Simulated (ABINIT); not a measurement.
# Beyond one shot: BN (Qingsongite), part 4 of 4

Aim: iterate the self-energy on BN (Qingsongite) and follow the gap from cycle to cycle.

ABINIT 10.8.3; PBE and many-body steps on it, plane waves. Known limits of the many-body steps: not at the basis limit; coarse k mesh.

So far. Step 17 (QSGW, cycle 5): Against the cycle before, the gap moves by +0.016 eV.

## Step 19: Screening, 6×6×6 mesh, 58 bands, screening to 217.7 eV

This step: RPA screening on PBE from quasiparticle energies and orbitals, plane waves, norm-conserving pseudopotentials.

Contents of run.abi:

```
acell 3*1.0 Angstrom
rprim 
  -0.000000000000 1.807500000000 1.807500000000
  1.807500000000 0.000000000000 1.807500000000
  1.807500000000 1.807500000000 -0.000000000000
ntypat 2
znucl 5 7
natom 2
typat 1 2
xred 
  0.000000000000 0.000000000000 0.000000000000
  0.250000000000 0.250000000000 0.250000000000
pp_dirpath "pseudos"
pseudos "B.upf, N.upf"
ecut 36
ngkpt 6 6 6
nshiftk 1
shiftk 0 0 0
kptopt 1
chksymbreak 0
istwfk *1
occopt 1
irdwfk 1
optdriver 3
nband 58
ecuteps 8
inclvkb 2
awtr 1
symchi 1
irdqps 1
gwcalctyp 28
nqptdm 15
qptdm 
  0.1666666667 0.0000000000 0.0000000000
  0.3333333333 0.0000000000 0.0000000000
  0.5000000000 0.0000000000 0.0000000000
  0.1666666667 0.1666666667 0.0000000000
  0.3333333333 0.1666666667 0.0000000000
  0.5000000000 0.1666666667 0.0000000000
  -0.3333333333 0.1666666667 0.0000000000
  -0.1666666667 0.1666666667 0.0000000000
  0.3333333333 0.3333333333 0.0000000000
  0.5000000000 0.3333333333 0.0000000000
  -0.3333333333 0.3333333333 0.0000000000
  0.5000000000 0.5000000000 0.0000000000
  0.5000000000 0.3333333333 0.1666666667
  -0.3333333333 0.3333333333 0.1666666667
  -0.3333333333 0.5000000000 0.1666666667
indata_prefix "in"
outdata_prefix "out"
tmpdata_prefix "tmp"
```

Contents of mrgscr.stdin:

```
2
merged
q0_SCR
out_SCR
1
```

Run with:

```sh
$ OMP_NUM_THREADS=1 mpirun -n 4 abinit run.abi > log; mrgscr < mrgscr.stdin
```

The program printed:

```text
.Version 10.8.3 of ABINIT. v10.8.2 released Aug 2026.

 Symmetries : space group F-4 3 m (#216); Bravais cF (face-center cubic)
[... echo of the input left out ...]
== DATASET  1 ==================================================================
-   mpi_nproc: 4, omp_nthreads: 1 (-1 if OMP is not activated)

--- !DatasetInfo
iteration_state: {dtset: 1, }
dimensions: {natom: 2, nkpt: 16, mband: 58, nsppol: 1, nspinor: 1, nspden: 1, mpw: 869, }
cutoff_energies: {ecut:  36.0, pawecutdg:  -1.0, }
[...]
q-point number  1        q = ( 0.166667, 0.000000, 0.000000) [r.l.u.]
--------------------------------------------------------------------------------
[... chi0 elements left out ...]
  Average fulfillment of the sum rule on Im[epsilon] for q-point    2 :    110.97  [%]

--------------------------------------------------------------------------------
  q-point number  2        q = ( 0.333333, 0.000000, 0.000000) [r.l.u.]
--------------------------------------------------------------------------------
[... chi0 elements left out ...]
  Average fulfillment of the sum rule on Im[epsilon] for q-point    3 :    103.13  [%]

 [... 13 further q-points ...]
```

It took 5.6 s on 4 MPI ranks of Intel Xeon 6975P-C (Granite Rapids), shared host; peak memory 0.44 GiB; 22 s of CPU time.

This step gave:

- plasma frequency: 30.56 eV
- plane waves in the screening matrix: 65

This screening reads the quasiparticle levels of the cycle before.

## Step 20: QSGW, cycle 6

This step: QSGW on PBE, plane waves, norm-conserving pseudopotentials.

run.abi: that of step 19 with these lines changed.

```diff
@@ -23,12 +23,10 @@
 irdwfk 1
-optdriver 3
+optdriver 4
 nband 58
-ecuteps 8
-inclvkb 2
-awtr 1
-symchi 1
-irdqps 1
 gwcalctyp 28
-nqptdm 15
-qptdm 
+ecutsigx 36
+symsigma 0
+nkptgw 16
+kptgw 
+  0.0000000000 0.0000000000 0.0000000000
   0.1666666667 0.0000000000 0.0000000000
@@ -48,2 +46,24 @@
   -0.3333333333 0.5000000000 0.1666666667
+bdgw 
+  1 14
+  1 14
+  1 14
+  1 14
+  1 14
+  1 14
+  1 14
+  1 14
+  1 14
+  1 14
+  1 14
+  1 14
+  1 14
+  1 14
+  1 14
+  1 14
+ecuteps 8
+irdscr 1
+ppmodel 1
+irdqps 1
+rhoqpmix 0.3
 indata_prefix "in"
```

Run with:

```sh
$ OMP_NUM_THREADS=1 mpirun -n 4 abinit run.abi > log
```

The program printed:

```text
.Version 10.8.3 of ABINIT. v10.8.2 released Aug 2026.

 Symmetries : space group F-4 3 m (#216); Bravais cF (face-center cubic)
[... echo of the input left out ...]
== DATASET  1 ==================================================================
-   mpi_nproc: 4, omp_nthreads: 1 (-1 if OMP is not activated)

--- !DatasetInfo
iteration_state: {dtset: 1, }
dimensions: {natom: 2, nkpt: 16, mband: 58, nsppol: 1, nspinor: 1, nspden: 1, mpw: 869, }
cutoff_energies: {ecut:  36.0, pawecutdg:  -1.0, }
[...]
.  kptgw no:  3; Maximum DeltaE = (   0.001   0.029) for band index:  1
[...]
.  kptgw no: 15; Maximum DeltaE = (  -0.031  -0.142) for band index: 14
.  kptgw no: 16; Maximum DeltaE = (   0.177  -0.146) for band index: 13

== END DATASET(S) ==============================================================
================================================================================

 -outvars: echo values of variables after computation  --------
           etotal      0.0000000000E+00
            nband          58
             nkpt          16
          spgroup         216
 [... the other variables as echoed above ...]

 Calculation completed.
```

Wall time 60 s (4 MPI ranks); peak memory 0.67 GiB; 4 min of CPU time.

Numbers from this step:

```
quasiparticle gap on the mesh                         : 6.673 eV
gap of the density functional on the mesh             : 4.535 eV
k of the valence top                                  : 0, 0, 0
k of the conduction bottom                            : 0.5, 0.5, 0
least direct quasiparticle gap on the computed points : 11.79 eV
```

Against the cycle before, the gap moves by −0.013 eV.

## Step 21: Side by side

Times are wall times on 4 MPI ranks of Intel Xeon 6975P-C (Granite Rapids), shared host, good to a factor of about two. A run's time includes the screening step that it read.

```csv
run,mesh,bands,screening cutoff (eV),DFT gap (eV),gap on the mesh (eV),direct (eV),ε∞ used,time
G0W0,6×6×6,58,217.7,4.535,5.952,10.874,4.40,7.8 s
"QSGW, cycle 1",6×6×6,58,217.7,4.535,6.219,11.268,4.40,66 s
"QSGW, cycle 2",6×6×6,58,217.7,4.535,6.411,11.482,3.88,69 s
"QSGW, cycle 3",6×6×6,58,217.7,4.535,6.581,11.695,3.84,68 s
"QSGW, cycle 4",6×6×6,58,217.7,4.535,6.670,11.790,3.82,69 s
"QSGW, cycle 5",6×6×6,58,217.7,4.535,6.686,11.810,3.80,70 s
"QSGW, cycle 6",6×6×6,58,217.7,4.535,6.673,11.792,3.80,67 s
```

## Step 22: Summary of results

- G0W0: 5.952 eV
- QSGW, cycle 1: 6.219 eV
- QSGW, cycle 2: 6.411 eV
- QSGW, cycle 3: 6.581 eV
- QSGW, cycle 4: 6.670 eV
- QSGW, cycle 5: 6.686 eV
- QSGW, cycle 6: 6.673 eV
- known limits: not at the basis limit; coarse k mesh

What this shows: Only the bands that the input lists are updated; the others, empty or deep, keep the functional's energies or take a rigid shift. QSGW ends at 6.67 eV, +0.72 eV from G0W0, after 6 cycles that took 6.7 min beside the first screening; the last moved the gap by 0.013 eV. Bands and cutoff are finite, so the gap is not at the basis limit. The miss can reach some tenths of an eV and take either sign; the mesh is an error of its own. The 6×6×6 mesh is coarse for this cell, which bears on the long-range parts of exchange and screening. In the updated screening the q = 0 part is built from Kohn-Sham bands under a rigid shift, the other q from the quasiparticle levels.

[Paths, hosts, dates, memory and timing lines, banners, echoed tables and standing remarks are left out of the program output.]

[Logs are printed without paths, hosts, clocks, repeated set-up lines and the standing remarks that a program may print on its own settings, such as how far it seeks lower states.]

[Runs of the session that timed out or met a known fault of the program may be left out.]

[Hosts, paths, dates, database ids (printed as entryN), source tags and the programs' standing remarks are cut or masked in the printed files.]

[G0W0 gaps are taken among the corrected bands and points alone; a level outside them can change the order at an edge.]

[Where the unnamed code stands beside ABINIT at settings called matched, ABINIT's density can come from a denser mesh and the files from another edition; pairs whose starting gaps differed by over 0.03 eV were left out, so agreement reads better than it is.]
